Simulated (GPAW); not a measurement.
# Near-edge structure at the N K edge of N on a B site in Be2B, part 2 of 3

What would an atomic-resolution core-loss or X-ray measurement see at and around this defect? System: N on a B site in Be2B.

GPAW 26.7.0; X-ray absorption from dipole matrix elements to empty bands, plane-wave PAW LDA.

So far. Step 3 (The field without a hole): The mesh shows no gap, so the system is treated as a metal and the core electron is put at the Fermi level (neutral cell).

### 5. Spectrum with XCH, N atom 1

The holes are 6.6 Å apart. In GPAW the data set carries the hole's charge, so charge=0 means a charged cell and charge=-1 a neutral one. The excited electron is kept in the cell, where it fills the lowest empty states and screens the hole. After the field has converged, empty bands are computed with the density fixed and the dipole matrix elements are summed.

The absorber has 8 Be at 2.02 Å (cubic; the defect atom itself).

File xas.py:

```python
import numpy as np
from ase import Atoms
from ase.parallel import parprint, paropen
from gpaw import GPAW, PW, FermiDirac, Mixer, MixerDif, setup_paths
from gpaw.test import gen
setup_paths.insert(0, '.')
gen('N', name='fch1s', xcname='LDA', corehole=(1, 0, 1), write_xml=True)
from gpaw.mpi import world
world.barrier()

atoms = Atoms('NB7Be16',
    cell=[[0, 4.67, 4.67],
     [4.67, 0, 4.67],
     [4.67, 4.67, 0]],
    scaled_positions=[[0, 0, 0],
     [0, 0, 0.5],
     [0, 0.5, 0],
     [0.5, 0, 0],
     [0, 0.5, 0.5],
     [0.5, 0, 0.5],
     [0.5, 0.5, 0],
     [0.5, 0.5, 0.5],
     [0.3762045, 0.3762045, 0.3762045],
     [0.3762045, 0.3762045, 0.8713864],
     [0.3762045, 0.8713864, 0.3762045],
     [0.8713864, 0.3762045, 0.3762045],
     [0.3737219, 0.875426, 0.875426],
     [0.875426, 0.3737219, 0.875426],
     [0.875426, 0.875426, 0.3737219],
     [0.875426, 0.875426, 0.875426],
     [0.124574, 0.124574, 0.124574],
     [0.124574, 0.124574, 0.6262781],
     [0.124574, 0.6262781, 0.124574],
     [0.6262781, 0.124574, 0.124574],
     [0.1286136, 0.6237955, 0.6237955],
     [0.6237955, 0.1286136, 0.6237955],
     [0.6237955, 0.6237955, 0.1286136],
     [0.6237955, 0.6237955, 0.6237955]],
    pbc=True)
atoms.calc = calc = GPAW(legacy_gpaw=True, mode=PW(450, force_complex_dtype=True), xc='LDA', setups={0: 'fch1s'},
    kpts={'size': (4, 4, 4), 'gamma': True}, occupations=FermiDirac(0.1),
    charge=-1, mixer=Mixer(0.1, 5, 50), maxiter=150,
    convergence={'density': 0.0001, 'eigenstates': 1e-6}, txt='scf.txt')
energy = atoms.get_potential_energy() + calc.get_reference_energy()
ef = calc.get_fermi_level()
out = dict(energy=energy, fermi=ef, forces=atoms.get_forces().tolist())
parprint(f'all-electron energy {energy:.4f} eV, Fermi level {ef:.4f} eV')
ev = np.array([[calc.get_eigenvalues(k, s) for k in range(len(calc.get_ibz_k_points()))] for s in range(calc.get_number_of_spins())])
out['homo'], out['lumo'], out['counts'] = ev[ev < ef].max(), ev[ev > ef].min(), sorted(set((ev < ef).sum((0, 2)).tolist()))
out['filled'] = (ev[:, 0] < ef).sum(1).tolist()

from ase.units import Ha
from gpaw.xas import dipole_matrix_elements
nb = int(calc.get_number_of_electrons() / 2) + 97
top, nb = nb, nb + 8 + nb // 12
nscf = calc.fixed_density(kpts={'size': (6, 6, 6), 'gamma': True}, nbands=nb,
    convergence={'bands': top, 'eigenstates': 5e-3}, maxiter=60, txt='nscf.txt')
cell = atoms.cell.array
ops = [cell.T @ U.T @ np.linalg.inv(cell.T) for U in nscf.wfs.kd.symmetry.op_scc]
E = np.arange(-6, 28, 0.1)
fwhm = np.interp(E, [4, 25], [0.9, 3.5])
Y, X, zero, highest = 0, 0, 1e9, 1e9
for spin in range(nscf.get_number_of_spins()):
    wfs = nscf.wfs
    mine = wfs.bd.get_slice()  # this rank's bands
    A = dipole_matrix_elements(wfs.setups[0])
    eps = np.zeros((wfs.kd.nibzkpts, nb))
    d = np.zeros((3, A.shape[1], wfs.kd.nibzkpts, nb), complex)
    for kpt in wfs.kpt_u:
        if kpt.s == spin and 0 in kpt.P_ani:
            eps[kpt.k, mine] = kpt.eps_n * Ha
            d[:, :, kpt.k, mine] = (kpt.weight * wfs.nspins / 2) ** 0.5 * np.inner(A, kpt.P_ani[0])
    world.sum(eps)
    world.sum(d)
    T = np.einsum('amkn,bmkn->abkn', d, d.conj()).real
    T = sum(np.einsum('ai,ijkn,bj->abkn', R, T, R) for R in ops) / len(ops)
    empty = eps > ef
    zero, highest = min(zero, eps[empty].min()), min(highest, eps[:, top - 1].min())
    lines = [(eps, T, empty)] if spin == 0 else lines + [(eps, T, empty)]
for eps, T, empty in lines:
    f = np.einsum('aakn->akn', T).reshape(3, -1)
    x = eps.ravel() - zero
    w = np.interp(x, E, fwhm) / 2.35482
    g = np.exp(-0.5 * ((E[:, None] - x) / w) ** 2) / (w * (2 * np.pi) ** 0.5)
    Y = Y + (f * empty.ravel()) @ g.T
    X = X + (f * ~empty.ravel()) @ g.T
out.update(E=E.round(2).tolist(), xas=Y.tolist(), xes=X.tolist(), zero=zero, valid=highest - zero, nk=len(eps), nb=nb)
for i in range(0, len(E), 10):
    parprint(f'{E[i]:7.2f}', *(f'{v:10.3e}' for v in Y[:, i]))
import json
with paropen('out.json', 'w') as f:
    json.dump(out, f)
```

Launch:

```console
$ OMP_NUM_THREADS=1 mpirun -n 4 gpaw python xas.py
```

Numbers of over 12 decimals in the logs are rounded to 6 here.

The log of the run:

```text
Input parameters:
  charge: -1
  convergence: {density: 0.0001,
                eigenstates: 1e-06}
  kpts: {gamma: True,
         size: (4, 4, 4)}
  maxiter: 150
  mixer: {backend: pulay,
          beta: 0.1,
          method: separate,
          nmaxold: 5,
          weight: 50}
  mode: {ecut: 450.000000,
         force_complex_dtype: True,
         name: pw}
  occupations: {fixmagmom: False,
                name: fermi-dirac,
                width: 0.1}
  setups: {0: fch1s}

Initialize ...

[... PAW data sets ...]

Reference energy: -11983.449322  # eV

Spin-paired calculation

[... convergence settings ...]
Symmetries present (total): 12
  [... symmetry matrices ...]

64 k-points: 4 x 4 x 4 Monkhorst-Pack grid + [1/8,1/8,1/8]
13 k-points in the irreducible part of the Brillouin zone
       k-points in crystal coordinates                weights
   0:     0.00000000    0.00000000    0.00000000          1/64
   1:     0.25000000    0.00000000   -0.25000000          6/64
   2:     0.25000000    0.00000000    0.00000000          6/64
   3:     0.25000000    0.25000000   -0.25000000          6/64
   4:     0.25000000    0.25000000    0.00000000          6/64
   5:     0.25000000    0.25000000    0.25000000          2/64
   6:     0.50000000    0.00000000    0.00000000          3/64
   7:     0.50000000    0.25000000   -0.25000000          6/64
   8:     0.50000000    0.25000000    0.00000000         12/64
   9:     0.50000000    0.25000000    0.25000000          6/64
          ...
  12:     0.50000000    0.50000000    0.50000000          1/64

Wave functions: Plane wave expansion
  Cutoff energy: 450.000 eV
  Number of coefficients (min, max): 4360, 4477
  Pulay-stress correction: 0.000000 eV/Ang^3 (de/decut=0.000000)
  Using FFTW library
  Wavefunction extrapolation:
    Improved wavefunction reuse through dual PAW basis

Occupation numbers: Fermi-Dirac:
  width: 0.1000  # eV

Eigensolver
   Davidson(niter=2)

Densities:
  Coarse grid: 35*35*35 grid
  Fine grid: 70*70*70 grid
  Total Charge: 0.000000

Density mixing:
  Method: separate
  Backend: pulay
  Linear mixing parameter: 0.1
  old densities: 5
  Width of damping distribution: 1.1
  Damping of long wavelength oscillations: 50

[... Hamiltonian set-up ...]
Number of atoms: 24
Number of atomic orbitals: 96
Number of bands in calculation: 40
Number of valence electrons: 59
Bands to converge: occupied

... initialized

Initializing position-dependent things.

Density initialized from atomic densities
Creating initial wave functions:
  40 bands from LCAO basis set

                                Be
                         Be
                          Be

                   Be    Be    Be
                  Be   Be
                     B
              B    Be    Be
            Be    Be   Be
                Be
        B           B
                  Be
           BeB
              B
       N

Atomic positions and initial magnetic moments

Positions:
   0 N      0.000000    0.000000    0.000000    ( 0.0000,  0.0000,  0.0000)
   1 B      2.335000    2.335000    0.000000    ( 0.0000,  0.0000,  0.0000)
   2 B      2.335000    0.000000    2.335000    ( 0.0000,  0.0000,  0.0000)
   3 B      0.000000    2.335000    2.335000    ( 0.0000,  0.0000,  0.0000)
   4 B      4.670000    2.335000    2.335000    ( 0.0000,  0.0000,  0.0000)
   5 B      2.335000    4.670000    2.335000    ( 0.0000,  0.0000,  0.0000)
   6 B      2.335000    2.335000    4.670000    ( 0.0000,  0.0000,  0.0000)
[...]
21 Be     3.513750    5.826250    3.513750    ( 0.0000,  0.0000,  0.0000)
  22 Be     3.513750    3.513750    5.826250    ( 0.0000,  0.0000,  0.0000)
  23 Be     5.826250    5.826250    5.826250    ( 0.0000,  0.0000,  0.0000)

Unit cell:
           periodic     x           y           z      points  spacing
  1. axis:    yes    0.000000    4.670000    4.670000    35     0.1541
  2. axis:    yes    4.670000    0.000000    4.670000    35     0.1541
  3. axis:    yes    4.670000    4.670000    0.000000    35     0.1541

  Lengths:   6.604377   6.604377   6.604377
  Angles:   60.000000  60.000000  60.000000

Effective grid spacing dv^(1/3) = 0.1681

iter:   1  -147.497191
iter:   2  -144.509550   -1.57  -0.80
iter:   3  -141.584231   -1.26  -0.87
iter:   4  -141.304778   -1.88  -1.12
iter:   5  -141.220151   -1.92  -1.33
iter:   6  -141.194225   -2.84  -1.65
iter:   7  -141.195278c  -3.82  -1.93
iter:   8  -141.188009c  -3.35  -2.08
iter:   9  -141.186014c  -3.93  -2.49
iter:  10  -141.186032c  -4.91  -2.84
iter:  11  -141.185978c  -5.15  -2.96
iter:  12  -141.186093c  -5.22  -3.17
iter:  13  -141.185953c  -6.00c -3.31
iter:  14  -141.185940c  -6.36c -3.44
iter:  15  -141.185953c  -6.56c -3.63
iter:  16  -141.185945c  -7.46c -3.96
iter:  17  -141.185940c  -7.68c -4.12c

Converged after 17 iterations.

Dipole moment: (-0.000000, -0.000000, -0.000000) |e|*Ang

Energy contributions relative to reference atoms: (reference = -11983.449322)

Kinetic:        +67.318753
Potential:      -45.542932
External:        +0.000000
XC:            -161.918976
Entropy (-ST):   -0.165841
Local:           -0.959864
SIC:             +0.000000
--------------------------
Free energy:   -141.268860
Extrapolated:  -141.185940

Showing only first 2 kpts
 Kpt  Band  Eigenvalues  Occupancy
  0    27      6.25954    0.07691
  0    28      6.43123    0.01427
  0    29      6.43123    0.01427
  0    30      7.90446    0.00000

  1    27      5.18701    1.99890
  1    28      5.46869    1.98178
  1    29      5.82290    1.51807
[...]
Fermi level: 5.93764

No gap
No difference between direct/indirect transitions

Forces in eV/Ang:
  0 N    -0.00000    0.00000    0.00000
  1 B     0.00000    0.00000    0.00000
  2 B    -0.00000   -0.00000    0.00000
  3 B    -0.00000    0.00000    0.00000
  4 B    -0.00000    0.00000   -0.00000
  5 B     0.00000   -0.00000   -0.00000
  6 B    -0.00000    0.00000   -0.00000
[...]
21 Be   -0.05091    0.05091   -0.05091
 22 Be   -0.05091   -0.05091    0.05091
 23 Be    0.05091    0.05091    0.05091
Scalar-relativistic atomic LDA calculation for N (Nitrogen, Z=7)
Core hole in 1s state (1s occupation: 1.0)
300 radial gridpoints.
|------------------------------------------------|
|------------------------------------------------|
[... the atom generator's iteration count ...]

Energy contributions:
-------------------------
Kinetic:      +38.530757
XC:            -4.452581
Potential:    -72.816894
-------------------------
Total:        -38.738717

state      eigenvalue         ekin         rmax
-----------------------------------------------
1s^1.0 :   -16.643762    23.347388        0.145
2s^2.0 :    -1.332146     3.154276        0.915
2p^3.0 :    -0.925852     2.958273        0.782
-----------------------------------------------
(units: Bohr and Hartree)

Generating PAW setup
Kinetic energy of the core from tauc = 23.362075
Cutoffs:
rc(s)=1.140
rc(p)=1.000
rc(d)=1.090
rc(vbar)=1.120
rc(comp)=1.090
rc(nct)=1.140

Kinetic energy of the core states: 23.347388
Charge: 1.0
Core electrons: 1.0
Valence electrons: 5.0
Pseudo-core charge: 0.003881
Shape function alpha=8.417
Pseudo-electron charge 4.904142
state    eigenvalue         norm
--------------------------------
2s(2) :    -1.332146     1.098259
*s    :    -0.332146
2p(3) :    -0.925852     0.901248
*p    :     0.074148
*d    :     0.000000
--------------------------------

Diagonalizing with gridspacing h=0.050

state   all-electron     PAW
-------------------------------
2s:      -1.332146    -1.333594
2p:      -0.925852    -0.929974
*d:                   -0.063788
*f:                   -0.013854
-------------------------------
all-electron energy -12124.6353 eV, Fermi level 5.9376 eV
[...]
25.00  7.345e-05  7.345e-05  7.345e-05
  26.00  6.333e-05  6.333e-05  6.333e-05
  27.00  5.211e-05  5.211e-05  5.211e-05
```

It took 63 s on 4 MPI ranks of AMD EPYC 9R45, shared host; peak memory 0.49 GiB; 4.2 min of CPU time.

The N K spectrum, N atom 1, excited-electron core hole (neutral cell) (energy from the lowest empty level; intensity scaled to a mean of 1 over the first 20 eV):

| E (eV) | intensity |
| --- | --- |
| -2.0 | 0.00 |
| -1.0 | 0.00 |
| 0.0 | 0.28 |
| 1.0 | 0.59 |
| 2.0 | 0.33 |
| 3.0 | 0.75 |
| 4.0 | 4.84 |
| 5.0 | 1.98 |
| 6.0 | 1.12 |
| 7.0 | 1.87 |
| 8.0 | 2.44 |
| 9.0 | 1.08 |
| 10.0 | 0.73 |
| 11.0 | 0.69 |
| 12.0 | 0.53 |
| 13.0 | 0.49 |
| 14.0 | 0.48 |
| 15.0 | 0.44 |
| 16.0 | 0.35 |
| 17.0 | 0.25 |
| 18.0 | 0.29 |
| 19.0 | 0.36 |
| 20.0 | 0.34 |
| 21.0 | 0.38 |
| 22.0 | 0.52 |
| 23.0 | 0.62 |

Main maxima below 22 eV (height): 1.1 eV (0.60), 4.1 eV (4.89) and 7.8 eV (2.48). A K edge sees empty p states on the absorber.

The total-energy difference is 402.62 eV. One term is added: -7.76 eV, since the hole is spin-paired here and a spin-polarised one costs that much less in the free atom (computed apart). The photon energy is then 394.86 eV. The functional leaves an error in such absolute values: in the free atom LDA prices this hole 3.5 eV below PBE (computed apart), and PBE is itself good to a few eV.

### 6. Reference energy of the cell

The absorbing element, whose data set is made anew, changes for the next run, so it gets a reference energy of its own.

File scf.py:

```python
import numpy as np
from ase import Atoms
from ase.parallel import parprint, paropen
from gpaw import GPAW, PW, FermiDirac, Mixer, MixerDif, setup_paths
from gpaw.test import gen
setup_paths.insert(0, '.')
gen('Be', name='nch1s', xcname='LDA', corehole=(1, 0, 0), write_xml=True)
from gpaw.mpi import world
world.barrier()

atoms = Atoms('NB7Be16',
    cell=[[0, 4.67, 4.67],
     [4.67, 0, 4.67],
     [4.67, 4.67, 0]],
    scaled_positions=[[0, 0, 0],
     [0, 0, 0.5],
     [0, 0.5, 0],
     [0.5, 0, 0],
     [0, 0.5, 0.5],
     [0.5, 0, 0.5],
     [0.5, 0.5, 0],
     [0.5, 0.5, 0.5],
     [0.3762045, 0.3762045, 0.3762045],
     [0.3762045, 0.3762045, 0.8713864],
     [0.3762045, 0.8713864, 0.3762045],
     [0.8713864, 0.3762045, 0.3762045],
     [0.3737219, 0.875426, 0.875426],
     [0.875426, 0.3737219, 0.875426],
     [0.875426, 0.875426, 0.3737219],
     [0.875426, 0.875426, 0.875426],
     [0.124574, 0.124574, 0.124574],
     [0.124574, 0.124574, 0.6262781],
     [0.124574, 0.6262781, 0.124574],
     [0.6262781, 0.124574, 0.124574],
     [0.1286136, 0.6237955, 0.6237955],
     [0.6237955, 0.1286136, 0.6237955],
     [0.6237955, 0.6237955, 0.1286136],
     [0.6237955, 0.6237955, 0.6237955]],
    pbc=True)
atoms.calc = calc = GPAW(legacy_gpaw=True, mode=PW(450, force_complex_dtype=True), xc='LDA', setups={13: 'nch1s'},
    kpts={'size': (4, 4, 4), 'gamma': True}, occupations=FermiDirac(0.1),
    charge=0, mixer=Mixer(0.1, 5, 50), maxiter=150,
    convergence={'density': 0.0001, 'eigenstates': 1e-6}, txt='scf.txt')
energy = atoms.get_potential_energy() + calc.get_reference_energy()
ef = calc.get_fermi_level()
out = dict(energy=energy, fermi=ef, forces=atoms.get_forces().tolist())
parprint(f'all-electron energy {energy:.4f} eV, Fermi level {ef:.4f} eV')
ev = np.array([[calc.get_eigenvalues(k, s) for k in range(len(calc.get_ibz_k_points()))] for s in range(calc.get_number_of_spins())])
out['homo'], out['lumo'], out['counts'] = ev[ev < ef].max(), ev[ev > ef].min(), sorted(set((ev < ef).sum((0, 2)).tolist()))
out['filled'] = (ev[:, 0] < ef).sum(1).tolist()
import json
with paropen('out.json', 'w') as f:
    json.dump(out, f)
```

Launch:

```console
$ OMP_NUM_THREADS=1 mpirun -n 4 gpaw python scf.py
```

The log of the run:

```text
Input parameters:
  convergence: {density: 0.0001,
                eigenstates: 1e-06}
  kpts: {gamma: True,
         size: (4, 4, 4)}
  maxiter: 150
  mixer: {backend: pulay,
          beta: 0.1,
          method: separate,
          nmaxold: 5,
          weight: 50}
  mode: {ecut: 450.000000,
         force_complex_dtype: True,
         name: pw}
  occupations: {fixmagmom: False,
                name: fermi-dirac,
[...]
--------------------------------
2s(2) :    -0.205785     0.998227
*s    :     0.794215
2p(0) :    -0.077135     0.989984
*p    :     0.922865
*d    :     0.000000
--------------------------------

Diagonalizing with gridspacing h=0.050

state   all-electron     PAW
-------------------------------
2s:      -0.205785    -0.205855
2p:      -0.077135    -0.077225
*d:                    0.040062
*f:                    0.071942
-------------------------------
all-electron energy -12527.2955 eV, Fermi level 5.7033 eV
[key lines of the parts left out:]
Converged after 18 iterations.
Dipole moment: (-0.000823, -0.002489, -0.000823) |e|*Ang
Free energy:   -127.190542
Fermi level: 5.70334
```

Run time: 24 s. Hardware: 4 MPI ranks; peak memory 0.35 GiB.

Reference energy: -12527.296 eV with the cores included.

### 7. Spectrum with XCH, Be atom 14

The holes are 6.6 Å apart. The excited electron is kept in the cell, where it fills the lowest empty states and screens the hole. After the field has converged, empty bands are computed with the density fixed and the dipole matrix elements are summed.

The absorber has 1 N at 2.02 Å and 3 B at 2.02 Å (tetrahedral; 2.0 Å from the defect atom).

Changes to xas.py since step 5:

```diff
@@ -6,3 +6,3 @@
 setup_paths.insert(0, '.')
-gen('N', name='fch1s', xcname='LDA', corehole=(1, 0, 1), write_xml=True)
+gen('Be', name='fch1s', xcname='LDA', corehole=(1, 0, 1), write_xml=True)
 from gpaw.mpi import world
@@ -39,3 +39,3 @@
     pbc=True)
-atoms.calc = calc = GPAW(legacy_gpaw=True, mode=PW(450, force_complex_dtype=True), xc='LDA', setups={0: 'fch1s'},
+atoms.calc = calc = GPAW(legacy_gpaw=True, mode=PW(450, force_complex_dtype=True), xc='LDA', setups={13: 'fch1s'},
     kpts={'size': (4, 4, 4), 'gamma': True}, occupations=FermiDirac(0.1),
@@ -65,3 +65,3 @@
     mine = wfs.bd.get_slice()  # this rank's bands
-    A = dipole_matrix_elements(wfs.setups[0])
+    A = dipole_matrix_elements(wfs.setups[13])
     eps = np.zeros((wfs.kd.nibzkpts, nb))
@@ -69,5 +69,5 @@
     for kpt in wfs.kpt_u:
-        if kpt.s == spin and 0 in kpt.P_ani:
+        if kpt.s == spin and 13 in kpt.P_ani:
             eps[kpt.k, mine] = kpt.eps_n * Ha
-            d[:, :, kpt.k, mine] = (kpt.weight * wfs.nspins / 2) ** 0.5 * np.inner(A, kpt.P_ani[0])
+            d[:, :, kpt.k, mine] = (kpt.weight * wfs.nspins / 2) ** 0.5 * np.inner(A, kpt.P_ani[13])
     world.sum(eps)
```

Launch:

```console
$ OMP_NUM_THREADS=1 mpirun -n 4 gpaw python xas.py
```

The log of the run:

```text
Input parameters:
  charge: -1
  convergence: {density: 0.0001,
                eigenstates: 1e-06}
  kpts: {gamma: True,
         size: (4, 4, 4)}
  maxiter: 150
  mixer: {backend: pulay,
          beta: 0.1,
          method: separate,
          nmaxold: 5,
          weight: 50}
  mode: {ecut: 450.000000,
         force_complex_dtype: True,
         name: pw}
  occupations: {fixmagmom: False,
[...]
*p    :     0.479816
*d    :     0.000000
--------------------------------

Diagonalizing with gridspacing h=0.050

state   all-electron     PAW
-------------------------------
2s:      -0.657310    -0.657497
2p:      -0.520184    -0.520683
*d:                   -0.085123
*f:                   -0.016603
-------------------------------
all-electron energy -12413.1457 eV, Fermi level 5.9123 eV
[...]
26.00  3.017e-04  3.017e-04  3.017e-04
  27.00  3.002e-04  3.005e-04  3.002e-04
[key lines of the parts left out:]
Converged after 17 iterations.
Dipole moment: (0.286536, 0.672936, 0.286536) |e|*Ang
Free energy:   -139.770442
Fermi level: 5.91229
```

Wall time 2 min (4 MPI ranks); peak memory 0.67 GiB.

The Be K spectrum, Be atom 14, excited-electron core hole (neutral cell) (energy from the lowest empty level; intensity scaled to a mean of 1 over the first 20 eV):

| E (eV) | intensity |
| --- | --- |
| -2.0 | 0.00 |
| -1.0 | 0.00 |
| 0.0 | 0.15 |
| 1.0 | 0.28 |
| 2.0 | 0.62 |
| 3.0 | 0.67 |
| 4.0 | 2.99 |
| 5.0 | 1.60 |
| 6.0 | 0.99 |
| 7.0 | 1.07 |
| 8.0 | 1.13 |
| 9.0 | 1.16 |
| 10.0 | 1.27 |
| 11.0 | 1.21 |
| 12.0 | 1.31 |
| 13.0 | 1.40 |
| 14.0 | 1.19 |
| 15.0 | 0.88 |
| 16.0 | 0.64 |
| 17.0 | 0.47 |
| 18.0 | 0.39 |
| 19.0 | 0.38 |
| 20.0 | 0.35 |
| 21.0 | 0.31 |
| 22.0 | 0.30 |
| 23.0 | 0.32 |

Main maxima below 22 eV (height): 2.4 eV (0.73), 4.2 eV (3.19) and 12.8 eV (1.40). 

The total-energy difference is 114.15 eV. One term is added: -4.44 eV, since the hole is spin-paired here and a spin-polarised one costs that much less in the free atom (computed apart). The photon energy is then 109.71 eV. The tabulated edge of the element is 111.5 eV. The functional leaves an error in such absolute values: in the free atom LDA prices this hole 1.6 eV below PBE (computed apart), and PBE is itself good to a few eV.

(Part 2 of 3 ends here.)

[Banner, clock and machine lines of the logs are left out without a mark of their own.]

[Logs are printed without paths, hosts, clocks, repeated set-up lines and the standing remarks that a program may print on its own settings, such as how far it seeks lower states.]

[Hosts, paths, dates, database ids (printed as entryN), source tags and the programs' standing remarks are cut or masked in the printed files.]

[Lists of maxima count a maximum above −3 eV only where it reaches 4 % of the highest in the window and stands out from its surroundings by 2 % of it (1.5 % where it reaches 55 %); shoulders and weaker maxima are passed over, and of the rest the first, up to two pre-edge ones and the few strongest are named.]
